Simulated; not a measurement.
# The GaAs/GaP superlattice along [001]: levels across the interface, part 2 of 2

How do the two sides of the GaAs/GaP superlattice along [001] line up?

DFT, LDA, plane-wave PAW, default files, scalar-relativistic.

So far: Set-up; Relaxation; Layer-resolved bands, DOS and potential.

## 3. Layer-resolved bands, DOS and potential (continued)

Share of each shell in the spectrum's area (%), by photon energy:

| shell | 21.2 eV | 60 eV | 250 eV | 1486.7 eV | 5414.7 eV |
| --- | --- | --- | --- | --- | --- |
| Ga 4s | 0.2 | 0.8 | 0.5 | 3.5 | 16.5 |
| Ga 4p | 17.1 | 0.3 | 0.4 | 2.2 | 4.6 |
| Ga 3d | 0.0 | 92.2 | 96.0 | 81.1 | 40.9 |
| As 4s | 0.1 | 0.7 | 0.5 | 3.6 | 17.6 |
| As 4p | 61.9 | 0.7 | 0.8 | 5.1 | 11.5 |
| P 3s | 1.0 | 1.4 | 0.6 | 2.7 | 7.5 |
| P 3p | 19.8 | 3.8 | 1.3 | 1.6 | 1.4 |

Cross sections used, in Mb an electron:

| shell | 21.2 eV | 60 eV | 250 eV | 1486.7 eV | 5414.7 eV |
| --- | --- | --- | --- | --- | --- |
| Ga 4s | 0.0091 | 0.060 | 0.011 | 5.8e-4 | 4.1e-5 |
| Ga 4p | 0.35 | 0.013 | 0.0048 | 2.1e-4 | 6.6e-6 |
| Ga 3d | - | 0.76 | 0.25 | 0.0015 | 1.1e-5 |
| As 4s | 0.0061 | 0.085 | 0.017 | 9.1e-4 | 6.7e-5 |
| As 4p | 1.3 | 0.033 | 0.011 | 5.2e-4 | 1.8e-5 |
| P 3s | 0.075 | 0.18 | 0.023 | 7.5e-4 | 3.1e-5 |
| P 3p | 0.40 | 0.17 | 0.019 | 1.6e-4 | 2.0e-6 |

Regions along c: GaAs middle from 3.0 to 7.1 Å, GaP middle from 14.1 to 18.1 Å.

States with weight above 0.08 nearest the zero at M of the zone, within the window kept, -7.3 to 3.6 eV (levels that the program groups as degenerate share a row):

| E (eV) | weight, total | weight, GaAs middle | weight, GaP middle |
| --- | --- | --- | --- |
| -2.96 | 2.00 | 0.47 | 0.26 |
| 1.20 | 2.00 | 0.37 | 0.35 |
| 1.43 | 1.00 | 0.15 | 0.16 |
| 1.43 | 1.00 | 0.21 | 0.21 |
| 2.33 | 2.00 | 0.33 | 0.21 |
| 2.35 | 2.00 | 0.39 | 0.54 |
| 2.58 | 1.00 | 0.12 | 0.12 |
| 2.58 | 1.00 | 0.28 | 0.26 |
| 2.58 | 1.00 | 0.06 | 0.06 |
| 2.58 | 1.00 | 0.29 | 0.28 |

States with weight above 0.08 nearest the zero at Γ of the zone, within the window kept, -7.3 to 3.6 eV (levels that the program groups as degenerate share a row):

| E (eV) | weight, total | weight, GaAs middle | weight, GaP middle |
| --- | --- | --- | --- |
| -1.79 | 2.00 | 0.31 | 0.30 |
| -0.84 | 2.00 | 0.34 | 0.70 |
| -0.72 | 2.00 | 0.28 | 0.11 |
| -0.18 | 1.00 | 0.18 | 0.18 |
| 0.00 | 2.00 | 0.60 | 0.15 |
| 1.10 | 1.00 | 0.17 | 0.20 |
| 1.11 | 1.00 | 0.00 | 0.45 |
| 1.15 | 1.00 | 0.05 | 0.38 |
| 1.39 | 1.00 | 0.15 | 0.07 |
| 1.62 | 1.00 | 0.08 | 0.06 |

The largest force component on a free atom is 0.003 eV/Å, so the atoms are at rest for these settings too.

## 4. An end member: GaAs

System of this step: GaAs. The structure is tetragonal, space group I-4m2 (No. 119). The conventional cell has a = 3.854 Å, b = 3.854 Å, c = 5.877 Å, α = 90.00°, β = 90.00°, γ = 90.00°. Nearest to Ga lie 4 As at 2.42 Å. Nearest to As lie 4 Ga at 2.42 Å. Farther neighbours are not listed.

The pure end member fixes one end of the scale.

File input.yaml:

```yaml
crystal:
  lattice:
    - [3.8540855109, 0.0, 0.0]
    - [0.0, 3.8540855109, 0.0]
    - [0.0, 0.0, 5.87722]
  atoms:
    - { symbol: Ga, position: [0.0, 0.0, 0.0] }
    - { symbol: As, position: [0.5, 0.0, 0.25] }
    - { symbol: Ga, position: [0.5, 0.5, 0.5] }
    - { symbol: As, position: [0.0, 0.5, 0.75] }
kpoints:
  mp_grid: { grid: [8, 8, 6] }
scf:
  occupations: { method: fermi_dirac, width: 0.02 }
  n_extra_bands: 8
hamiltonian:
  xc: lda
  pseudopotentials: { kind: paw }
output:
  forces: true
  stress: true
  write_potential: true
  volumetric_format: []
  dos:
    projected: true
    de: 0.05
    e_range: [-30, 12]
    nscf_kmesh: { grid: [12, 12, 8] }
```

On the command line:

```
$ dft run input.yaml --threads 4 --pin off --max-ram 10240MiB --backend cpu --events-out ev --progress --plain --runs-dir out
```

The job ended after 13 s (4 threads of Arm Neoverse V1, shared host; peak memory 0.52 GiB; 50 s of CPU time).

This step gave:

- free energy: -16962.5162 eV
- Fermi energy: 8.686 eV
- symmetry operations: 16
- pressure: 0.4746 GPa
- gap on the k-mesh: 0.3306 eV
- share of occupied states in no projected shell: 0.002 of the occupied states in the window

From the valence-band maximum. The planar mean, electrostatic potential by z:

z (Å), planar mean, electrostatic potential (eV) and a bar from the least value:
```
     0.00      -2.96 
     0.29      -2.80 ##
     0.59      -2.67 ####
     0.88      -2.38 #######
     1.03      -1.86 ##############
     1.32      -0.73 ###########################
     1.62      -0.73 ###########################
     1.91      -1.86 ##############
     2.20      -2.66 ####
     2.50      -2.67 ####
     2.79      -2.92 
     2.94      -2.96 
     3.23      -2.80 ##
     3.53      -2.67 ####
     3.82      -2.38 #######
     4.11      -1.25 #####################
     4.41      -0.52 ##############################
     4.70      -1.25 #####################
     4.85      -1.86 ##############
     5.14      -2.66 ####
     5.44      -2.67 ####
     5.73      -2.92
```

Recipe: projected DOS times atomic cross section and asymmetry factor (unpolarised light, 90° from the beam), occupied states only, Fermi edge at 300 K, a Lorentzian width of 0.1 eV growing by 0 eV per eV of binding energy, and a resolution of 0.6 eV. Curves are cut 10 eV under the photon energy, above any shell that the free atom's threshold puts out of reach, or at the lower edge of the window: 11.2 eV at 21.2 eV, 16.8 eV at 40.8 eV, 16.8 eV at 1486.7 eV and 16.8 eV at 5414.7 eV. Matrix elements of the solid and inelastic losses aren't modelled, nor non-dipole terms, which matter above 3 keV.

Share of each shell in the spectrum's area (%), by photon energy:

| shell | 21.2 eV | 40.8 eV | 1486.7 eV | 5414.7 eV |
| --- | --- | --- | --- | --- |
| Ga 4s | 0.2 | 2.4 | 4.0 | 15.6 |
| Ga 4p | 11.6 | 1.7 | 2.2 | 3.6 |
| Ga 3d | 0.0 | 82.0 | 75.3 | 29.1 |
| As 4s | 0.1 | 3.9 | 8.1 | 33.2 |
| As 4p | 88.2 | 10.0 | 10.5 | 18.4 |

Cross sections used, in Mb an electron:

| shell | 21.2 eV | 40.8 eV | 1486.7 eV | 5414.7 eV |
| --- | --- | --- | --- | --- |
| Ga 4s | 0.0091 | 0.067 | 5.8e-4 | 4.1e-5 |
| Ga 4p | 0.35 | 0.035 | 2.1e-4 | 6.6e-6 |
| Ga 3d | - | 0.40 | 0.0015 | 1.1e-5 |
| As 4s | 0.0061 | 0.082 | 9.1e-4 | 6.7e-5 |
| As 4p | 1.3 | 0.10 | 5.2e-4 | 1.8e-5 |

## 5. An end member: GaP

System of this step: GaP. It takes space group F-43m (No. 216, cubic). The conventional cell has a = 5.451 Å, b = 5.451 Å, c = 5.451 Å, α = 90.00°, β = 90.00°, γ = 90.00°. Ga has 4 P at 2.36 Å nearest. P has 4 Ga at 2.36 Å nearest. Farther neighbours are not listed.

input.yaml, the sections that differ from step 4:

```yaml
crystal:
  lattice:
    - [3.8540855109, 0.0, 0.0]
    - [0.0, 3.8540855109, 0.0]
    - [0.0, 0.0, 5.4505]
  atoms:
    - { symbol: Ga, position: [0.0, 0.0, 0.0] }
    - { symbol: P, position: [0.5, 0.0, 0.25] }
    - { symbol: Ga, position: [0.5, 0.5, 0.5] }
    - { symbol: P, position: [0.0, 0.5, 0.75] }
# kpoints, scf, hamiltonian, output: as in step 4
```

Wall time 9.6 s (4 threads); peak memory 0.43 GiB.

This step gave:

```
free energy                                    : -8867.5119 eV
Fermi energy                                   : 7.562 eV
pressure                                       : -2.744 GPa
gap on the k-mesh                              : 1.441 eV
share of occupied states in no projected shell : 0.0026 of the occupied states in the window
```

Maxima picked by a test of local sharpness, so broad peaks and shoulders can be missing; peaks within 0.45 eV of a curve's cut are left out. Valence peaks, by row:

| photon energy (eV) | binding energy (eV) | height (% of the maximum within 13 eV) | main shell | its share (%) |
| --- | --- | --- | --- | --- |
| 21.2 | 9.832 | 27.92 | Ga 4p | 64.27 |
| 21.2 | 6.432 | 62.07 | P 3p | 80.72 |
| 21.2 | 2.232 | 100 | P 3p | 71.71 |
| 40.8 | 14.63 | 5281 | Ga 3d | 99.68 |
| 40.8 | 10.08 | 83.09 | P 3s | 68.98 |
| 40.8 | 6.432 | 92.75 | P 3p | 63.71 |
| 40.8 | 2.182 | 100 | P 3p | 84.69 |
| 600 | 14.63 | 12093 | Ga 3d | 99.89 |
| 600 | 10.18 | 100 | P 3s | 52.31 |
| 600 | 6.432 | 83.14 | Ga 4s | 41.12 |
| 600 | 2.232 | 68.43 | P 3p | 65.1 |
| 1487 | 14.63 | 5387 | Ga 3d | 99.76 |
| 1487 | 10.18 | 100 | P 3s | 63.17 |
| 1487 | 6.432 | 90.96 | Ga 4s | 60.68 |
| 1487 | 2.282 | 51.74 | P 3p | 51.21 |
| 8048 | 14.63 | 480.2 | Ga 3d | 98.13 |
| 8048 | 10.28 | 76.53 | P 3s | 63.14 |
| 8048 | 6.432 | 100 | Ga 4s | 86.22 |
| 8048 | 2.932 | 23.05 | Ga 4s | 34.6 |

From the valence-band maximum. The planar mean, electrostatic potential by z:

| z (Å) | planar mean, electrostatic potential (eV) |
| --- | --- |
| 0.00 | -2.52 |
| 0.27 | -2.46 |
| 0.55 | -2.40 |
| 0.82 | -3.32 |
| 0.95 | -4.20 |
| 1.23 | -5.76 |
| 1.50 | -5.76 |
| 1.77 | -4.20 |
| 2.04 | -2.69 |
| 2.32 | -2.39 |
| 2.59 | -2.50 |
| 2.73 | -2.52 |
| 3.00 | -2.46 |
| 3.27 | -2.40 |
| 3.54 | -3.32 |
| 3.82 | -5.11 |
| 4.09 | -5.98 |
| 4.36 | -5.11 |
| 4.50 | -4.20 |
| 4.77 | -2.69 |
| 5.04 | -2.39 |
| 5.31 | -2.50 |

Recipe: projected DOS times atomic cross section and asymmetry factor (unpolarised light, 45° from the beam), occupied states only, Fermi edge at 77 K, a Lorentzian width of 0.2 eV growing by 0 eV per eV of binding energy, and a resolution of 0.2 eV. Curves are cut 10 eV under the photon energy, above any shell that the free atom's threshold puts out of reach, or at the lower edge of the window: 11.2 eV at 21.2 eV, 16.3 eV at 40.8 eV, 16.3 eV at 600 eV, 16.3 eV at 1486.7 eV and 16.3 eV at 8047.8 eV. Matrix elements of the solid and inelastic losses aren't modelled, nor non-dipole terms, which matter above 3 keV.

Share of each shell in the spectrum's area (%), by photon energy:

| shell | 21.2 eV | 40.8 eV | 600 eV | 1486.7 eV | 8047.8 eV |
| --- | --- | --- | --- | --- | --- |
| Ga 4s | 0.4 | 1.1 | 1.0 | 3.2 | 27.4 |
| Ga 4p | 29.0 | 1.2 | 0.9 | 2.2 | 6.6 |
| Ga 3d | 0.0 | 82.9 | 93.5 | 86.3 | 41.3 |
| P 3s | 3.7 | 4.4 | 2.0 | 5.0 | 21.3 |
| P 3p | 66.9 | 10.4 | 2.7 | 3.3 | 3.4 |

## 6. Outcome

No offset is given: the bulk runs kept a spacing along [001] that differs by 2.5 % from that of the relaxed layers, so they aren't the layers' strain state. A full set of core levels wasn't obtained in this session. At 21.2 eV the valence spectrum has its highest listed peaks within 10.8 eV at 2.0 eV (As 4p), 2.6 eV (As 4p) and 6.6 eV (As 4p). At 1486.7 eV the valence spectrum has its highest listed peaks within 13 eV at 2.7 eV (mixed, As 4p leading), 6.7 eV (mixed, Ga 4s leading) and 10.9 eV (mixed, As 4s leading), and the deeper Ga 3d line at 14.9 eV is higher still (without the spin–orbit splitting that a measurement shows). The shell named is the one with most of the intensity, cross sections included, not always the one with most states there. In the main run, from 1486.7 eV towards hard X-rays the As 4s share grows by 14 points, as its cross section falls more slowly with photon energy than those of the shells it gains on. Semilocal functionals put filled localised shells such as Ga 3d too near the top of the filled states.

[Logs are printed without paths, hosts, clocks, repeated set-up lines and the standing remarks that a program may print on its own settings, such as how far it seeks lower states.]

[Hosts, paths, dates, database ids (printed as entryN), source tags and the programs' standing remarks are cut or masked in the printed files.]

[Maps of the electrostatic potential energy from the program leave out the sawtooth potential of an applied field or a dipole correction, so their vacuum need not be flat; work functions include it.]
